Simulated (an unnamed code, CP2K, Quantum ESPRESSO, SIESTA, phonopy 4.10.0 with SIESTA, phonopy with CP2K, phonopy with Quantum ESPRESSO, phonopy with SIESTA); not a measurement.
# PtS2 (P-3m1): frozen phonons in the unit cell, part 2 of 3

Wanted: relaxed cell and Γ modes of PtS2 (P-3m1), from more than one program.

Quantum ESPRESSO 7.5; DFT LDA, scalar-relativistic, plane waves, JTH PAW pseudopotentials (first level; the others are named where they enter).

So far, highest optical zone-centre mode (no LO-TO term) (cm⁻¹): step 5 (from forces to phonons, Quantum ESPRESSO LDA (own cell)) 342.

## Step 8: Force constants by phonopy, SIESTA LDA SZP (own cell)

Level of this step: DFT LDA, numerical atomic orbitals (SZP), PseudoDojo norm-conserving pseudopotentials converted to PSML (phonopy 4.10.0 with SIESTA).

phonons.py reads:

```python
import numpy as np
import phonopy

ph = phonopy.load('phonopy_disp.yaml', produce_fc=False, is_nac=False)
f = np.load('forces.npy')
ph.forces = f - f.mean(axis=1, keepdims=True)
ph.produce_force_constants()
ph.symmetrize_force_constants()
ph.run_qpoints([[0, 0, 0]])
print('THz', np.round(ph.qpoints.frequencies[0], 3))
ph.set_irreps([0, 0, 0], degeneracy_tolerance=0.05)
ph.show_irreps()
```

Started as:

```sh
$ python phonons.py
```

What it wrote:

```text
THz [-0.     0.     0.     8.202  8.202  9.909  9.909  9.922 11.106]

-------------------------------
  Irreducible representations
-------------------------------
q-point: [0. 0. 0.]
Point group: -3m
Point group at q-point: -3m

Original rotation matrices:

     1         2         3         4         5         6
 --------  --------  --------  --------  --------  --------
  1  0  0  -1  0  0   0 -1  0   0  1  0  -1  1  0   1 -1  0
  0  1  0   0 -1  0   1 -1  0  -1  1  0  -1  0  0   1  0  0
  0  0  1   0  0 -1   0  0  1   0  0 -1   0  0  1   0  0 -1

     7         8         9        10        11        12
 --------  --------  --------  --------  --------  --------
  0  1  0   0 -1  0   1 -1  0  -1  1  0  -1  0  0   1  0  0
  1  0  0  -1  0  0   0 -1  0   0  1  0  -1  1  0   1 -1  0
  0  0 -1   0  0  1   0  0 -1   0  0  1   0  0 -1   0  0  1

Transformation matrix:

 1.000  0.000  0.000
 0.000  1.000  0.000
 0.000  0.000  1.000

Rotation matrices after transformation matrix:

     E         i        C3        S6        C3        S6
 --------  --------  --------  --------  --------  --------
  1  0  0  -1  0  0   0 -1  0   0  1  0  -1  1  0   1 -1  0
  0  1  0   0 -1  0   1 -1  0  -1  1  0  -1  0  0   1  0  0
  0  0  1   0  0 -1   0  0  1   0  0 -1   0  0  1   0  0 -1

    C2'       sgd       C2'       sgd       C2'       sgd
 --------  --------  --------  --------  --------  --------
  0  1  0   0 -1  0   1 -1  0  -1  1  0  -1  0  0   1  0  0
  1  0  0  -1  0  0   0 -1  0   0  1  0  -1  1  0   1 -1  0
  0  0 -1   0  0  1   0  0 -1   0  0  1   0  0 -1   0  0  1

Character table:

  1 (  -0.000): Not found. Try adjusting tolerance value in IRREPS.
    ( 3,   0.0) ( 3, 180.0) ( 0,   0.0) ( 0,   0.0) ( 0,   0.0) ( 0,   0.0)
    ( 1, 180.0) ( 1,   0.0) ( 1, 180.0) ( 1,   0.0) ( 1, 180.0) ( 1,   0.0)

  4 (   8.202): Eg
    ( 2,   0.0) ( 2,   0.0) ( 1, 180.0) ( 1, 180.0) ( 1, 180.0) ( 1, 180.0)
    ( 0,   0.0) ( 0,   0.0) ( 0,   0.0) ( 0,   0.0) ( 0,   0.0) ( 0,   0.0)

  6 (   9.909): Not found. Try adjusting tolerance value in IRREPS.
    ( 3,   0.0) ( 3, 180.0) ( 0,   0.0) ( 0,   0.0) ( 0,   0.0) ( 0,   0.0)
    ( 1, 180.0) ( 1,   0.0) ( 1, 180.0) ( 1,   0.0) ( 1, 180.0) ( 1,   0.0)

  9 (  11.106): A1g
    ( 1,   0.0) ( 1,   0.0) ( 1,   0.0) ( 1,   0.0) ( 1,   0.0) ( 1,   0.0)
    ( 1,   0.0) ( 1,   0.0) ( 1,   0.0) ( 1,   0.0) ( 1,   0.0) ( 1,   0.0)
```

Numbers from this step:

```yaml
highest_optical_zone_centre_mode_no_lo_to_term: 370.4 cm⁻¹
lowest_optical_zone_centre_mode: 273.6 cm⁻¹
```

No LO-TO term; unit eigenvectors of the mass-weighted matrix. The modes at Γ (shares of kinetic energy by element, %):

```tsv
mode	frequency (cm⁻¹)	Pt %	S %
1	0.0	75	25
2	0.0	75	25
3	0.0	75	25
4	273.6	0	100
5	273.6	0	100
6	330.5	25	75
7	330.5	25	75
8	331.0	25	75
9	370.4	0	100
```

Displacements in mode 4 (273.6 cm⁻¹), the largest set to 1:
```
Pt1  0.00  0.00  0.00
S2  -1.00  0.00  0.00
S3   1.00  0.00  0.00
```

Displacements in mode 9 (370.4 cm⁻¹), the largest set to 1:
```
Pt1  0.00  0.00  0.00
S2   0.00  0.00 -1.00
S3   0.00  0.00  1.00
```

The highest optical mode goes from 342 cm⁻¹ in the first level to 370 cm⁻¹, in a cell 1.4 % smaller, which alone would push it that way.

## Step 9: The two compared: Quantum ESPRESSO LDA JTH PAW 40 (own cell) and SIESTA LDA SZP (own cell)

Modes are matched by rank at each shared wavevector, so modes of unlike symmetry can be paired where their order differs.

Worked out from the results:

| Quantity | Value |
| --- | --- |
| root-mean-square difference | 19.42 cm⁻¹ |
| largest difference | 28.76 cm⁻¹ |

Mode numbers are those of the first run; the acoustic modes at Γ are left out. Frequencies side by side, by row:

```tsv
q (reciprocal lattice)	mode	Quantum ESPRESSO LDA JTH PAW 40 (own cell) (cm⁻¹)	SIESTA LDA SZP (own cell) (cm⁻¹)
0 0 0	4	294.1	273.6
0 0 0	5	294.1	273.6
0 0 0	6	313.8	330.5
0 0 0	7	313.8	330.5
0 0 0	8	324.8	331
0 0 0	9	341.7	370.4
```

The largest difference on the solved modes is 28.8 cm⁻¹, 8.4 % of the first level's highest frequency, between 342 and 370 cm⁻¹ as paired by rank.

## Step 10: Relaxing the cell, SIESTA LDA DZP

A level has its own equilibrium cell, which is sought here; levels that aren't relaxed below take the first one's cell. Strictly confined atomic orbitals (DZP) keep the basis small; forces then carry an error of the basis and a ripple from the real-space grid.

This step: DFT LDA, numerical atomic orbitals (DZP), PseudoDojo norm-conserving pseudopotentials converted to PSML (SIESTA 5.4.2).

relax.py reads:

```python
import os
import numpy as np
from ase.io import read, write
from ase.units import Rydberg
from ase.calculators.siesta import Siesta
from ase.calculators.siesta.parameters import Species
from ase.constraints import FixSymmetry
from ase.optimize import BFGS
from ase.filters import FrechetCellFilter

def calculator(label):
    return Siesta(label='siesta', directory=label, command='mpirun -n 4 siesta < PREFIX.fdf > PREFIX.out', xc='PW92', basis_set='DZP',
                  energy_shift=0.005 * Rydberg, mesh_cutoff=800 * Rydberg, spin='non-polarized', pseudo_path=os.path.abspath('pseudo'), symlink_pseudos=True,
                  species=[Species(symbol=e, basis_set='DZP', pseudopotential=e + '.psml') for e in ['Pt', 'S']],
                  fdf_arguments={'kgrid.MonkhorstPack': ['9 0 0 0.0', '0 9 0 0.0', '0 0 6 0.0'], 'SCF.DM.Tolerance': 1e-6, 'MaxSCFIterations': 200, 'SCF.MustConverge': True,
                                 'ElectronicTemperature': '0.01 eV', 'SCF.Mixer.Weight': 0.2, 'SCF.Mixer.History': 8, 'Diag.ParallelOverK': True,
                                 'Grid.CellSampling': ['0.5 0.5 0.0', '0.5 0.0 0.5', '0.0 0.5 0.5']})

atoms = read('POSCAR')
atoms.set_constraint(FixSymmetry(atoms, symprec=1e-3))
atoms.calc = calculator('relax')
opt = BFGS(FrechetCellFilter(atoms), trajectory='relax.traj')
if not opt.run(fmax=0.002, steps=80):
    raise RuntimeError('relaxation not converged')
print('cell', atoms.cell.cellpar().round(4), 'volume per atom', round(atoms.get_volume() / len(atoms), 4))
```

POSCAR reads:

```
Pt S 
 1.0000000000000000
     3.5630773245676002    0.0000000000000000    0.0000000000000000
    -1.7815386872837995    3.0857154642900761    0.0000000000000000
     0.0000000000000000    0.0000000000000000    4.5323853999999999
 Pt  S  
   1   2
Direct
  0.0000000000000000  0.0000000000000000  0.0000000000000000
  0.3333333333333333  0.6666666666666665  0.2624788000000000
  0.6666666666666667  0.3333333333333333  0.7375212000000000
```

Started as:

```sh
$ python relax.py
```

What it wrote:

```text
[clock times left out]
Step          Energy          fmax
BFGS:    0    -4157.899559        0.488176
BFGS:    1    -4157.906645        0.344204
BFGS:    2    -4157.912729        0.105560
[...]
BFGS:   11    -4157.920057        0.019338
BFGS:   12    -4157.920091        0.001318
cell [  3.5708   3.5708   4.4191  90.      90.     120.    ] volume per atom 16.2655
```

Relaxation path:

```tsv
step	energy less that of the first step (eV)	largest force (eV/Å)	volume (Å³)
1	0.0000	0.4882	49.83
2	-0.0071	0.3439	49.98
3	-0.0132	0.0766	50.18
4	-0.0139	0.0452	50.13
5	-0.0163	0.0412	49.72
6	-0.0170	0.0346	49.48
7	-0.0173	0.0073	49.34
8	-0.0177	0.0184	49.23
9	-0.0184	0.0531	49.05
10	-0.0195	0.0703	48.82
11	-0.0203	0.0434	48.65
12	-0.0205	0.0198	48.75
13	-0.0205	0.0014	48.80
```

```tsv
conventional cell, symmetrised	before	after	change
a (Å)	3.563	3.571	+0.2 %
b (Å)	3.563	3.571	+0.2 %
c (Å)	4.532	4.419	-2.5 %
volume (Å³/atom)	16.61	16.27	-2.1 %
```

The atoms that moved most (Å, as changes of fractional coordinates times the final cell):

```tsv
atom	dx	dy	dz	length
S2	0.000	0.000	0.052	0.052
S3	0.000	0.000	-0.052	0.052
```

The relaxed structure:

```
Pt S
1.0
     3.57078    0.00000    0.00000
    -1.78539    3.09239    0.00000
     0.00000    0.00000    4.41908
Pt S
1 2
Direct
  0.00000 0.00000 0.00000
  0.33333 0.66667 0.27433
  0.66667 0.33333 0.72567
```

Numbers from this step:

```yaml
volume_per_atom: 16.27 Å³
```

Its volume is 2.1 % below that of the first level.

## Step 11: Forces on displaced atoms, SIESTA LDA DZP (own cell)

forces.py reads:

```python
import os
import numpy as np
from ase.io import read, write
from ase.units import Rydberg
from ase.calculators.siesta import Siesta
from ase.calculators.siesta.parameters import Species
from glob import glob

def calculator(label):
    return Siesta(label='siesta', directory=label, command='mpirun -n 4 siesta < PREFIX.fdf > PREFIX.out', xc='PW92', basis_set='DZP',
                  energy_shift=0.005 * Rydberg, mesh_cutoff=800 * Rydberg, spin='non-polarized', pseudo_path=os.path.abspath('pseudo'), symlink_pseudos=True,
                  species=[Species(symbol=e, basis_set='DZP', pseudopotential=e + '.psml') for e in ['Pt', 'S']],
                  fdf_arguments={'kgrid.MonkhorstPack': ['9 0 0 0.0', '0 9 0 0.0', '0 0 6 0.0'], 'SCF.DM.Tolerance': 1e-6, 'MaxSCFIterations': 200, 'SCF.MustConverge': True,
                                 'ElectronicTemperature': '0.01 eV', 'SCF.Mixer.Weight': 0.2, 'SCF.Mixer.History': 8, 'Diag.ParallelOverK': True,
                                 'Grid.CellSampling': ['0.5 0.5 0.0', '0.5 0.0 0.5', '0.0 0.5 0.5']})

forces = []
for name in sorted(glob('POSCAR-*')):
    atoms = read(name, format='vasp')
    atoms.calc = calculator(name.replace('POSCAR', 'disp'))
    forces.append(atoms.get_forces())
    print(name, 'energy', round(atoms.get_potential_energy(), 6), 'eV  largest force', round(float(abs(forces[-1]).max()), 5), 'eV/A', flush=True)
np.save('forces.npy', np.array(forces))
```

POSCAR reads:

```
Pt S 
 1.0000000000000000
     3.5707837525291453    0.0000000000000000    0.0000000000000000
    -1.7853918762645726    3.0923894411109658    0.0000000000000000
     0.0000000000000000    0.0000000000000000    4.4190788000000003
 Pt  S  
   1   2
Direct
  0.0000000000000000  0.0000000000000000  0.0000000000000000
  0.3333333333333333  0.6666666666666666  0.2743322000000000
  0.6666666666666666  0.3333333333333333  0.7256678000000000
```

displace.py reads:

```python
import phonopy
from phonopy.interface.calculator import read_crystal_structure, write_supercells_with_displacements

cell, info = read_crystal_structure('POSCAR', interface_mode='vasp')
ph = phonopy.Phonopy(cell, supercell_matrix=[1, 1, 1], primitive_matrix='P')
ph.generate_displacements(distance=0.01)
write_supercells_with_displacements('vasp', ph.supercell, ph.supercells_with_displacements)
ph.save('phonopy_disp.yaml')
print(len(ph.supercells_with_displacements), 'displaced supercells of', len(ph.supercell), 'atoms')
```

Started as:

```sh
$ python displace.py
$ python forces.py
```

What it wrote:

```text
POSCAR-001 energy -4157.918702 eV  largest force 0.13999 eV/A
POSCAR-002 energy -4157.919095 eV  largest force 0.09271 eV/A
POSCAR-003 energy -4157.919054 eV  largest force 0.09736 eV/A
```

Worked out from the results:

| Quantity | Value |
| --- | --- |
| net force left over, by displaced cell | 2.00e-4, 1.90e-4, 6.00e-5 eV/Å |

The largest force components lie between 0.093 and 0.14 eV/Å.

## Step 12: From forces to phonons, SIESTA LDA DZP (own cell)

phonons.py is that of step 8.

Started as:

```sh
$ python phonons.py
```

What it wrote:

```text
THz [-0.     0.     0.     7.73   7.73   9.407  9.407  9.549 10.847]

-------------------------------
  Irreducible representations
-------------------------------
q-point: [0. 0. 0.]
Point group: -3m
Point group at q-point: -3m

Original rotation matrices:

     1         2         3         4         5         6
 --------  --------  --------  --------  --------  --------
  1  0  0  -1  0  0   0 -1  0   0  1  0  -1  1  0   1 -1  0
  0  1  0   0 -1  0   1 -1  0  -1  1  0  -1  0  0   1  0  0
  0  0  1   0  0 -1   0  0  1   0  0 -1   0  0  1   0  0 -1

     7         8         9        10        11        12
 --------  --------  --------  --------  --------  --------
[...]
Transformation matrix:

 1.000  0.000  0.000
 0.000  1.000  0.000
 0.000  0.000  1.000

Rotation matrices after transformation matrix:

     E         i        C3        S6        C3        S6
 --------  --------  --------  --------  --------  --------
[...]
C2'       sgd       C2'       sgd       C2'       sgd
 --------  --------  --------  --------  --------  --------
[...]
1  0  0  -1  0  0   0 -1  0   0  1  0  -1  1  0   1 -1  0
  0  0 -1   0  0  1   0  0 -1   0  0  1   0  0 -1   0  0  1

Character table:

  1 (  -0.000): Not found. Try adjusting tolerance value in IRREPS.
    ( 3,   0.0) ( 3, 180.0) ( 0,   0.0) ( 0,   0.0) ( 0,   0.0) ( 0,   0.0)
    ( 1, 180.0) ( 1,   0.0) ( 1, 180.0) ( 1,   0.0) ( 1, 180.0) ( 1,   0.0)

  4 (   7.730): Eg
    ( 2,   0.0) ( 2,   0.0) ( 1, 180.0) ( 1, 180.0) ( 1, 180.0) ( 1, 180.0)
[...]
6 (   9.407): Eu
[...]
8 (   9.549): A2u
[...]
9 (  10.847): A1g
    ( 1,   0.0) ( 1,   0.0) ( 1,   0.0) ( 1,   0.0) ( 1,   0.0) ( 1,   0.0)
    ( 1,   0.0) ( 1,   0.0) ( 1,   0.0) ( 1,   0.0) ( 1,   0.0) ( 1,   0.0)
```

Worked out from the results:

* highest optical zone-centre mode (no LO-TO term): 361.8 cm⁻¹
* lowest optical zone-centre mode: 257.8 cm⁻¹

No LO-TO term; unit eigenvectors of the mass-weighted matrix. Modes at Γ, with each element's share of the kinetic energy:

```tsv
mode	frequency (cm⁻¹)	Pt %	S %
1	0.0	75	25
2	0.0	75	25
3	0.0	75	25
4	257.8	0	100
5	257.8	0	100
6	313.8	25	75
7	313.8	25	75
8	318.5	25	75
9	361.8	0	100
```

The highest optical mode goes from 342 cm⁻¹ in the first level to 362 cm⁻¹, in a cell 2.1 % smaller, which alone would push it that way.

## Step 13: Side by side: Quantum ESPRESSO LDA JTH PAW 40 (own cell) and SIESTA LDA DZP (own cell)

Modes are paired by rank here, not by symmetry.

Numbers from this step:

```yaml
root_mean_square_difference: 22.61 cm⁻¹
largest_difference: 36.21 cm⁻¹
```

Mode numbers are those of the first run; the acoustic modes at Γ are left out. Frequencies side by side, by row:

```tsv
q (reciprocal lattice)	mode	Quantum ESPRESSO LDA JTH PAW 40 (own cell) (cm⁻¹)	SIESTA LDA DZP (own cell) (cm⁻¹)
0 0 0	4	294.1	257.8
0 0 0	5	294.1	257.8
0 0 0	6	313.8	313.8
0 0 0	7	313.8	313.8
0 0 0	8	324.8	318.5
0 0 0	9	341.7	361.8
```

The largest difference on the solved modes is 36.2 cm⁻¹, 11 % of the first level's highest frequency, between 294 and 258 cm⁻¹ as paired by rank.

## Step 14: Atoms to rest in the given cell, CP2K GFN1-xTB

The cell is kept, and the atoms are brought to rest at this level, so that the force constants belong to its own geometry. Extended tight binding keeps a minimal basis and fitted matrix elements, to save cost against DFT; its parameters were fitted to molecules.

This step: GFN1-xTB tight binding, periodic (CP2K 2026.2).

relax.py reads:

```python
import os
import numpy as np
from ase.io import read, write
from ase.calculators.cp2k import CP2K
from ase.constraints import FixSymmetry
from ase.optimize import BFGS

INP = '''&FORCE_EVAL
 &DFT
  &QS
   METHOD xTB
   EPS_DEFAULT 1E-12
   &XTB
    GFN_TYPE 1
    DO_EWALD T
    CHECK_ATOMIC_CHARGES F
   &END
  &END
  &POISSON
   &EWALD
    EWALD_TYPE SPME
    ALPHA 1.0
    GMAX 75
   &END
  &END
  &KPOINTS
   SCHEME MONKHORST-PACK 9 9 6
   GAMMA_CENTERED T
  &END
  &SCF
   EPS_SCF 1E-6
   SCF_GUESS ATOMIC
   ADDED_MOS 8
   &DIAGONALIZATION
   &END
   &MIXING
    METHOD BROYDEN_MIXING
    ALPHA 0.2
    NBUFFER 10
   &END
   &SMEAR
    METHOD FERMI_DIRAC
    ELECTRONIC_TEMPERATURE 300
   &END
  &END
 &END
&END'''

def calculator(label):
    return CP2K(command='mpirun -n 4 cp2k.psmp -s', label=label, xc=None, basis_set=None, basis_set_file=None, potential_file=None,
                pseudo_potential=None, cutoff=None, max_scf=200, poisson_solver=None, stress_tensor=False, print_level='MEDIUM', inp=INP)

atoms = read('POSCAR')
atoms.set_constraint(FixSymmetry(atoms, symprec=1e-3))
atoms.calc = calculator('relax')
opt = BFGS(atoms, trajectory='relax.traj')
if not opt.run(fmax=0.002, steps=80):
    raise RuntimeError('relaxation not converged')
print('cell', atoms.cell.cellpar().round(4), 'volume per atom', round(atoms.get_volume() / len(atoms), 4))
```

POSCAR reads:

```
Pt S 
 1.0000000000000000
     3.5630773245676002    0.0000000000000000    0.0000000000000000
    -1.7815386872837995    3.0857154642900761    0.0000000000000000
     0.0000000000000000    0.0000000000000000    4.5323853999999999
 Pt  S  
   1   2
Direct
  0.0000000000000000  0.0000000000000000  0.0000000000000000
  0.3333333333333333  0.6666666666666665  0.2624788000000000
  0.6666666666666667  0.3333333333333333  0.7375212000000000
```

Started as:

```sh
$ python relax.py
```

What it wrote:

```text
[clock times left out]
Step          Energy          fmax
BFGS:    0     -323.326470        1.110286
BFGS:    1     -323.359780        0.986698
BFGS:    2     -323.499581        0.155829
BFGS:    3     -323.503739        0.020516
BFGS:    4     -323.503815        0.000731
cell [  3.5631   3.5631   4.5324  90.      90.     120.    ] volume per atom 16.6107
```

The steps of the relaxation:

```tsv
step	energy less that of the first step (eV)	largest force (eV/Å)
1	0.0000	1.1103
2	-0.0333	0.9867
3	-0.1731	0.1558
4	-0.1773	0.0205
5	-0.1773	0.0007
```

The atoms that moved most (Å):

```tsv
atom	dx	dy	dz	length
S2	0.000	0.000	0.170	0.170
S3	0.000	0.000	-0.170	0.170
```

Final coordinates:

```xyz
3
Lattice="3.5631 0.0000 0.0000 -1.7815 3.0857 0.0000 0.0000 0.0000 4.5324" Properties=species:S:1:pos:R:3 pbc="T T T"
Pt    0.0000    0.0000    0.0000
S     0.0000    2.0571    1.3595
S     1.7815    1.0286    3.1729
```

Worked out from the results:

| Item | Value |
| --- | --- |
| volume per atom | 16.61 Å³ |

The free energy falls by 59.1 meV an atom, and the optimiser's largest gradient ends at 7.3e-4 eV/Å.

(Part 2 of 3 ends here.)

[Host names and launcher messages were left out of these logs when they were recorded.]

[Logs are printed without paths, hosts, clocks, repeated set-up lines and the standing remarks that a program may print on its own settings, such as how far it seeks lower states.]

[Hosts, paths, dates, database ids (printed as entryN), source tags and the programs' standing remarks are cut or masked in the printed files.]
